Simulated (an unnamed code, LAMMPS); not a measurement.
## How settings change the result for aqueous K+ and SO4 2-, 5.3 mol of salt per kg of water at 280 K (154 atoms)

One fixed geometry of aqueous K+ and SO4 2-, 5.3 mol of salt per kg of water at 280 K (154 atoms) is solved on a ladder of settings. A setting counts as converged where the r.m.s. difference of forces stays under 1 % of the r.m.s. force.

Main program and level: unnamed code; Kohn-Sham DFT, PBE+D4, PAW (set soft_2), plane waves.

**1. Starting point**

The cell holds 154 atoms: 58 O, 4 S, 84 H and 8 K. Its edges and angles: a = 11.429 Å, b = 11.429 Å, c = 11.429 Å, α = 90.0°, β = 90.0°, γ = 90.0°. 42 H2O, 8 K+, 4 SO4 2- placed at random, at 1.62 g/cm³; overlaps pushed apart, then 10 ps at 420 K with Joung-Cheatham ions (J. Phys. Chem. B 112, 9020 (2008)); MMFF94 bonds, angles, torsions, charges and radii (Halgren, J. Comput. Chem. 17, 490 (1996)) in harmonic and 12-6 forms; SPC/E water (Berendsen, Grigera and Straatsma, J. Phys. Chem. 91, 6269 (1987)); charges of ions scaled by 0.85. Snapshot after 20 ps at 280 K and fixed volume.

Limits known from the start: The network of contacts between molecules at the start is that of the classical potential that made the cell, and needn't be the one that DFT or experiment would give. The concentration wasn't checked against solubility and may exceed it. The density was typed from a rule of thumb and may lie off the real one at this temperature. Only the Γ point is sampled in the main run, in a cell whose shortest periodic width is 11 Å.

**2. Making the structure**

A classical potential makes the cell.

This step: classical MD, Joung-Cheatham ions (J. Phys. Chem. B 112, 9020 (2008)); MMFF94 bonds, angles, torsions, charges and radii (Halgren, J. Comput. Chem. 17, 490 (1996)) in harmonic and 12-6 forms; SPC/E water (Berendsen, Grigera and Straatsma, J. Phys. Chem. 91, 6269 (1987)); charges of ions scaled by 0.85 (LAMMPS 22 Jul 2025 - Update 4).

Contents of in.lmp:

```
# aqueous K+ and SO4 2-, 5.3 mol of salt per kg of water
units real
atom_style full
boundary p p p
bond_style harmonic
angle_style harmonic
dihedral_style opls
improper_style harmonic
special_bonds lj 0 0 0.5 coul 0 0 0.75
read_data data.lmp
neigh_modify delay 0 every 1 check yes one 4000
comm_modify cutoff 12.0
timestep 0.5
thermo_style custom step time temp pe press density
thermo_modify norm yes
# push overlapping molecules apart
pair_style soft 2.6
pair_coeff * * 0.0
variable a equal ramp(1,60)
fix ad all adapt 1 pair soft a * * v_a
velocity all create 420 370922 mom yes dist gaussian
fix lim all nve/limit 0.03
fix lan all langevin 420 420 50 370923 zero yes
thermo 1000
run 3000 post no
unfix ad
pair_style lj/cut/coul/long 9.0
pair_modify mix arithmetic tail yes
pair_coeff 1 1 0.0763 3.0960   # O
pair_coeff 2 2 0.2681 3.4180   # S
pair_coeff 3 3 0.1553 3.1660   # O
pair_coeff 4 4 0.0000 1.0000   # H
pair_coeff 5 5 0.4297 2.8384   # K
kspace_style pppm 1.0e-4
# [... 18 lines left out ...]
compute msd all msd com yes
thermo 5000
fix md all nvt temp 280 280 100
run 20000 post no
print "== T280: mean square displacement over the hold $(c_msd[4]:%.2f) A^2"
unfix md
uncompute msd
write_dump all custom T280.dump id type xs ys zs modify sort id
```

Started as:

```sh
$ lmp -in in.lmp -log none -nocite
```

Numbers of over 12 decimals in the logs are rounded to 6 here.

The log of the run:

```text
LAMMPS (22 Jul 2025 - Update 4)
Reading data file ...
  orthogonal box = (0 0 0) to (11.42875 11.42875 11.42875)
  154 atoms
  orthogonal box = (0 0 0) to (11.42875 11.42875 11.42875)
  100 bonds
  66 angles
   Step          Time           Temp          PotEng         Press         Density
         0   0              420            0.99285309    -3051.5842      1.6169994
      1000   500            395.07653      1.9590257      51807.637      1.6169994
      2000   1000           372.58744      1.7041024      51481.455      1.6169994
      3000   1500           403.1159       1.7310478      68228.661      1.6169994
PPPM initialization ...
  G vector (1/distance) = 0.31130798
  grid = 8 8 8
  estimated relative force accuracy = 5.1962209e-05
   Step          Time           Temp          PotEng         Press         Density
      3000   1500           403.1159      -4.3515989      70426.087      1.6169994
[... 13 lines left out ...]
      2000   1000           384.85086     -10.573585      13872.011      1.6169994
   Step          Time           Temp          PotEng         Press         Density
      2000   1000           530.4701      -11.012506      35681.591      1.6169994
[... 5 lines left out ...]
   Step          Time           Temp          PotEng         Press         Density
[... 4 lines left out ...]
   Step          Time           Temp          PotEng         Press         Density
[... 2 lines left out ...]
     25000   24000          231.48608     -11.353965     -3067.9164      1.6169994
     30000   29000          296.8832      -11.295587     -473.78856      1.6169994
     35000   34000          330.36471     -11.43442      -3952.0796      1.6169994
     37000   36000          290.89866     -11.356572     -427.38901      1.6169994
== T280: mean square displacement over the hold 5.69 A^2
```

The input also reads data.lmp (atoms, bonds and types; not printed here).

**3. Plane-wave single point**

The first run fixes the reference, at a cutoff of 420 eV.

Contents of input.yaml:

```yaml
crystal:
  lattice:
    - [11.42875, 0.0, 0.0]
    - [0.0, 11.42875, 0.0]
    - [0.0, 0.0, 11.42875]
  atoms:
    - { symbol: O, position: [0.52493, 0.80529, 0.45458] }
    - { symbol: S, position: [0.58336, 0.75495, 0.55235] }
    - { symbol: O, position: [0.63737, 0.8466, 0.62157] }
    - { symbol: O, position: [0.5036, 0.68798, 0.62213] }
    - { symbol: O, position: [0.67641, 0.68722, 0.50877] }
    - { symbol: O, position: [0.03847, 0.36027, 0.34453] }
    - { symbol: S, position: [0.09716, 0.25148, 0.32429] }
    - { symbol: O, position: [0.20337, 0.27972, 0.26562] }
    - { symbol: O, position: [0.1242, 0.19585, 0.43488] }
    - { symbol: O, position: [0.02579, 0.17312, 0.25068] }
    - { symbol: O, position: [0.42386, 0.65852, 0.10477] }
    - { symbol: S, position: [0.32528, 0.59367, 0.05634] }
    - { symbol: O, position: [0.21264, 0.62117, 0.11045] }
    - { symbol: O, position: [0.3196, 0.62972, 0.93613] }
    - { symbol: O, position: [0.35, 0.46895, 0.05825] }
    - { symbol: O, position: [0.65075, 0.36226, 0.64205] }
    - { symbol: S, position: [0.74677, 0.28889, 0.67656] }
    - { symbol: O, position: [0.83856, 0.29986, 0.58968] }
    - { symbol: O, position: [0.79786, 0.32119, 0.78486] }
    - { symbol: O, position: [0.71014, 0.16602, 0.67899] }
    - { symbol: O, position: [0.33341, 0.14119, 0.44569] }
    - { symbol: H, position: [0.2538, 0.17622, 0.43612] }
    - { symbol: H, position: [0.33535, 0.06239, 0.4077] }
    - { symbol: O, position: [0.97805, 0.9915, 0.78936] }
    - { symbol: H, position: [0.05999, 0.98609, 0.81956] }
    - { symbol: H, position: [0.97384, 0.05305, 0.72731] }
    - { symbol: O, position: [0.6437, 0.09649, 0.12304] }
    - { symbol: H, position: [0.65958, 0.02975, 0.17734] }
    - { symbol: H, position: [0.68361, 0.16844, 0.1528] }
    - { symbol: O, position: [0.7804, 0.50924, 0.40816] }
    - { symbol: H, position: [0.73117, 0.57888, 0.42774] }
    - { symbol: H, position: [0.80455, 0.51329, 0.32415] }
    [... 116 atom lines left out ...]
    - { symbol: K, position: [0.79372, 0.07296, 0.89649] }
    - { symbol: K, position: [0.97727, 0.49206, 0.52312] }
    - { symbol: K, position: [0.38887, 0.13423, 0.11777] }
    - { symbol: K, position: [0.21268, 0.29348, 0.79851] }
    - { symbol: K, position: [0.80229, 0.19525, 0.37644] }
    - { symbol: K, position: [0.92052, 0.78066, 0.88111] }
kpoints:
  mp_grid: { grid: [1, 1, 1] }
hamiltonian:
  xc: pbe
  dispersion: d4
scf:
  occupations: { method: fixed }
output:
  forces: true
  stress: true
  populations: true
  dos:
    method: { smearing: { sigma: 0.15 } }
    de: 0.1
    projected: { site_lists: { H: [H], K: [K], O: [O], S: [S] } }
  eigenvalues: true
  write_density: true
  write_potential: true
  volumetric_format: npy
  elf: true
```

Started as:

```sh
$ dft run input.yaml --threads 8 --pin off --max-ram 15872MiB --backend cpu --events-out ev --progress --plain --runs-dir out
```

The log of the run:

```text
Engine: dft, x86_64-unknown-linux-gnu
Pseudopotentials: kind: paw
Pseudopotential: O, paw, valence charge 6, recommended cutoff 420 eV (normal), O.paw
Pseudopotential: S, paw, valence charge 6, recommended cutoff 420 eV (normal), S.paw
Pseudopotential: H, paw, valence charge 1, recommended cutoff 420 eV (normal), H.paw
Pseudopotential: K, paw, valence charge 9, recommended cutoff 420 eV (normal), K.paw
[... 5 lines on functional and potentials left out ...]
Crystal: 154 atoms, lattice volume = 1492.781 Å³
Basis set: ecut = 420 eV, 29039 PW (Γ), exchange–correlation on 160×160×160 points (8 copies of the dense FFT grid, shifted against one another)
Bands: 418, of which v1, the nominal top of the filled ones, is band 264 counted from 1 (263 counted from 0)
Symmetry: 1 space group operations
Space group: P1 (ITA 1), of the structure as read, at distance tolerance 1.1e-4 Å
k-points: 1
[... 9 lines on functional and potentials left out ...]
Initial density: superposition of atomic densities (neutral atoms: chi_scale 0, normalization atom), corrected by the library's trained network
Initial wavefunctions: pseudopotential atomic-orbital guess
Functional: x = pbe(κ = 0.804, μ = 0.219515), c = pbe(β = 0.066725)
SCF iter   1: F=—  HF=-50188.063547 eV  |F-HF|=—  |Δ(HF+E_count)|=         —  Δρ=3.35e-3  dr2=1.88e-1  ethr=1.77e-3  ⟨swp⟩=4.0  Hψ=1626  notcnv=0  defer=147
preconditioner: auto → Resta (q_TF=auto, 2.294 Å⁻¹)  ε∞=2.5  [insulator: Δε(μ)=4.700 eV  Ē_g=17.709 eV  n_scr=304 (ndim 8)  ℏωp=21.6 eV  f_vac=0.174  ε∞_Penn≈2.5]
SCF iter   2: F=—  HF=-50187.938148 eV  |F-HF|=—  |Δ(HF+E_count)|=   1.25e-1  Δρ=1.59e-3  dr2=3.27e-2  ethr=3.55e-5  ⟨swp⟩=2.0  Hψ=735  notcnv=0  defer=152
SCF iter   3: F=—  HF=-50187.934083 eV  |F-HF|=—  |Δ(HF+E_count)|=   4.07e-3  Δρ=6.08e-4  dr2=8.03e-3  ethr=6.19e-6  ⟨swp⟩=2.0  Hψ=529  notcnv=0  defer=152
SCF iter   4: F=—  HF=-50187.933357 eV  |F-HF|=—  |Δ(HF+E_count)|=   7.26e-4  Δρ=2.11e-4  dr2=7.28e-4  ethr=1.52e-6  ⟨swp⟩=2.0  Hψ=525  notcnv=0  defer=152
SCF iter   5: F=—  HF=-50187.933413 eV  |F-HF|=—  |Δ(HF+E_count)|=   5.62e-5  Δρ=1.05e-4  dr2=1.38e-4  ethr=1.38e-7  ⟨swp⟩=2.0  Hψ=527  notcnv=0  defer=152
SCF iter   6: F=—  HF=-50187.933446 eV  |F-HF|=—  |Δ(HF+E_count)|=   3.29e-5  Δρ=3.93e-5  dr2=1.77e-5  ethr=2.61e-8  ⟨swp⟩=3.0  Hψ=526  notcnv=0  defer=147
SCF iter   7: F=—  HF=-50187.933260 eV  |F-HF|=—  |Δ(HF+E_count)|=   1.86e-4  Δρ=1.10e-5  dr2=1.54e-6  ethr=3.36e-9  ⟨swp⟩=2.0  Hψ=678  notcnv=0  defer=147
SCF iter   8: F=—  HF=-50187.933261 eV  |F-HF|=—  |Δ(HF+E_count)|=   1.25e-6  Δρ=5.93e-6  dr2=4.26e-7  ethr=2.92e-10  ⟨swp⟩=3.0  Hψ=544  notcnv=0  defer=147
SCF iter   9: F=-50187.933261 eV  HF=-50187.933261 eV  |F-HF|=2.15e-8  |Δ(HF+E_count)|=   2.07e-8  Δρ=1.45e-6  dr2=2.62e-8  ethr=1.89e-11  ⟨swp⟩=22.0  Hψ=4233  notcnv=0
SCF 1 converged in 9 iterations: F = -50187.933261 eV  dr2 = 2.62e-8
  greatest PAW one-centre occupation: 0.988 electrons in one spin orbital (limit 2), on the K atom at site 146 (counted from 0), in its partial waves of l = 0
SCF converged after 9 iterations
Free energy (F): -50187.933261 eV
Harris-Foulkes:  -50187.933261 eV  (|F-HF|=2.15e-8)
Internal energy: -50187.933261 eV  (E = F + TS)
E sigma→0 (E₀):  -50187.933261 eV
Fermi energy:    0.057347 eV
--- Per-component energies (eV) ---
  E_band       = -4398.392399
  E_kinetic    = 13906.381151
  E_local      = -38847.316993  (includes V_loc(G=0)·N_el)
  E_nonlocal   = 3142.365003
  E_hartree    = 13962.107756
  E_xc         = -6499.081737
  E_vxc        = -8097.462257  (∫ρ·V_xc dr)
  E_paw        = -17910.278343  (= ΣΔE_a)
  E_vpaw       = -2426.624339  (= ΣTr[D̂ρ^β])
  E_aug_tail   = 0.047736  (compensation charges beyond the density's cutoff)
  E_ewald      = -17933.992863
  E_disp       = -8.164971  (pairwise vdW)
  E_smearing   = -0.000000  (= −TS)
  E_closure    = -0.000000  (closes the sum)
  Σ components = -50187.933261   (vs F -50187.933261, Δ=0.00e0)
--- Forces (eV/Å), atoms counted from 1 ---
  atom   1  O     -2.84093326     1.87129098    -3.32387740
  atom   2  S      1.80801090     0.94142601     0.38622208
  atom   3  O      0.22318323     1.67869293     1.51276023
  atom   4  O     -2.53587395    -0.99792785     1.92383891
  atom   5  O      3.35854370    -3.30506243    -1.33391969
  atom   6  O     -2.72729420     2.27872060     1.07015937
  atom   7  S      0.11150662    -0.54064403    -0.90111056
  atom   8  O      2.58619301    -0.29736944    -1.75909016
  atom   9  O     -0.33521896    -0.88958284     2.31253742
  atom  10  O     -0.57690957    -0.05926127    -0.44417793
  atom  11  O      1.13020501     1.19298217     1.72762637
  atom  12  S     -0.55264710    -0.06447194    -0.71585225
  atom  13  O     -0.72379962     0.04643587     1.46991270
  atom  14  O     -0.66637021    -0.17724528    -2.80917106
[...]
atom 153  K     -0.05657329    -0.11470647    -0.01758121
  atom 154  K     -0.00270878    -0.33166377     0.21432176
  max |Σ_I F_I| component: 3.23e-5 eV/Å
--- Stress (GPa, compression-positive) ---
        3.071906      -0.456880       0.386302
       -0.456880       2.284291      -0.143408
        0.386302      -0.143408       2.943911
  P = ⅓ Tr σ = 2.7667 GPa (27.667 kbar)
--- Band table (eV) ---
  k-point 0: bands = ["-27.7873", "-27.7532", "-27.5877", "-27.5439", [... 402 levels ...], "12.4831", "12.4910", "12.5466", "12.5618", "12.6243", "12.6442", "12.6763", "12.7730", "12.8140", "12.8353", "12.8523", "12.8888"]
--- Löwdin populations: 154 sites ---
  site symbol       q [e]
     0      O      6.8034
     1      S      3.3946
     2      O      6.7402
[...]
153      K      8.1600
  spilling = 0.011659 (of n_electrons = 528.000000)
```

Wall time 12 s (8 threads of Intel Xeon Platinum 8375C at 2.90GHz (Ice Lake), shared host); peak memory 2.1 GiB; 76 s of CPU time.

Numbers from this run:

| Property | Result |
| --- | --- |
| free energy | -50187.9333 eV |
| free energy per atom | -325.8957 eV/atom |
| SCF cycles | 9 |
| pressure | 2.767 GPa |
| r.m.s. force component | 0.7775 eV/Å |
| longest force | 4.897 eV/Å |
| Fermi energy | 0.05735 eV |
| gap (highest filled to lowest empty level) | 4.672 eV |
| spilling of the projection | 0.01166 |

The r.m.s. force component of 0.78 eV/Å and the pressure of 2.8 GPa set the scale for the differences below.

**4. K-mesh 2×2×2**

A denser mesh tests the sampling of the Brillouin zone.

input.yaml, the sections that differ from step 3:

```yaml
kpoints:
  mp_grid: { grid: [2, 2, 2] }
output:
  forces: true
  stress: true
  populations: intrinsic
  dos:
    method: { smearing: { sigma: 0.08 } }
    de: 0.1
    projected: { site_lists: { H: [H], K: [K], O: [O], S: [S] } }
  eigenvalues: true
# crystal, hamiltonian, scf: as in step 3
```

The log of the run:

```text
[...]
Crystal: 154 atoms, lattice volume = 1492.781 Å³
Basis set: ecut = 420 eV, 29039 PW (Γ), exchange–correlation on 160×160×160 points (8 copies of the dense FFT grid, shifted against one another)
Bands: 418, of which v1, the nominal top of the filled ones, is band 264 counted from 1 (263 counted from 0)
Symmetry: 1 space group operations
[...]
k-points: 8
[...]
SCF iter   1: F=—  HF=-50188.118161 eV  |F-HF|=—  |Δ(HF+E_count)|=         —  Δρ=3.34e-3  dr2=1.87e-1  ethr=1.77e-3  ⟨swp⟩=4.0  Hψ=12966  notcnv=0  defer=1201
[...]
SCF iter   8: F=—  HF=-50187.987220 eV  |F-HF|=—  |Δ(HF+E_count)|=   1.27e-6  Δρ=6.00e-6  dr2=4.36e-7  ethr=2.95e-10  ⟨swp⟩=3.0  Hψ=4391  notcnv=0  defer=1181
SCF iter   9: F=-50187.987220 eV  HF=-50187.987220 eV  |F-HF|=2.26e-8  |Δ(HF+E_count)|=   1.98e-8  Δρ=1.47e-6  dr2=2.66e-8  ethr=1.89e-11  ⟨swp⟩=15.8  Hψ=26079  notcnv=0
SCF 1 converged in 9 iterations: F = -50187.987220 eV  dr2 = 2.66e-8
[...]
SCF converged after 9 iterations
Free energy (F): -50187.987220 eV
[...]
Internal energy: -50187.987220 eV  (E = F + TS)
E sigma→0 (E₀):  -50187.987220 eV
Fermi energy:    0.056832 eV
[...]
Σ components = -50187.987220   (vs F -50187.987220, Δ=0.00e0)
--- Forces (eV/Å), atoms counted from 1 ---
  atom   1  O     -2.84370531     1.87149676    -3.32520144
  atom   2  S      1.80753559     0.94000508     0.38596049
  atom   3  O      0.22371807     1.68031123     1.51485834
  atom   4  O     -2.53766526    -0.99737739     1.92584350
[...]
atom 154  K     -0.00180225    -0.33033645     0.21319516
  max |Σ_I F_I| component: 3.48e-5 eV/Å
--- Stress (GPa, compression-positive) ---
        3.067569      -0.457000       0.386506
       -0.457000       2.284172      -0.143125
        0.386506      -0.143125       2.944808
  P = ⅓ Tr σ = 2.7655 GPa (27.655 kbar)
--- Band table (eV; the first three rows and the last of 8) ---
[...]
--- intrinsic populations: 154 sites ---
  site symbol       q [e]
     0      O      6.9402
     1      S      3.4399
     2      O      6.8665
[...]
153      K      8.1593
  spilling = 0.000000 (of n_electrons = 528.000000)
```

The job ended after 70 s (8 threads; peak memory 12 GiB; 8.8 min of CPU time).

The program notes that it cut back its work space to fit the memory limit.

Forces differ from the reference by 1.1 meV/Å r.m.s., 0.14 % of their size, well within a tolerance of 1 %; the energy by -0.35 meV/atom. It took 70 s and 9 cycles; the reference's time can't be set against it, since the two runs asked for unlike analyses.

(Continued in part 2 of 3.)

[Logs are printed without paths, hosts, clocks, repeated set-up lines and the standing remarks that a program may print on its own settings, such as how far it seeks lower states.]

[Hosts, paths, dates, database ids (printed as entryN), source tags and the programs' standing remarks are cut or masked in the printed files.]

[The MMFF94 radii named for the starting cell were scaled by 0.96; in molecules described by MMFF94, hydrogen bound to N, O or S took a small fixed 12-6 site in their place.]
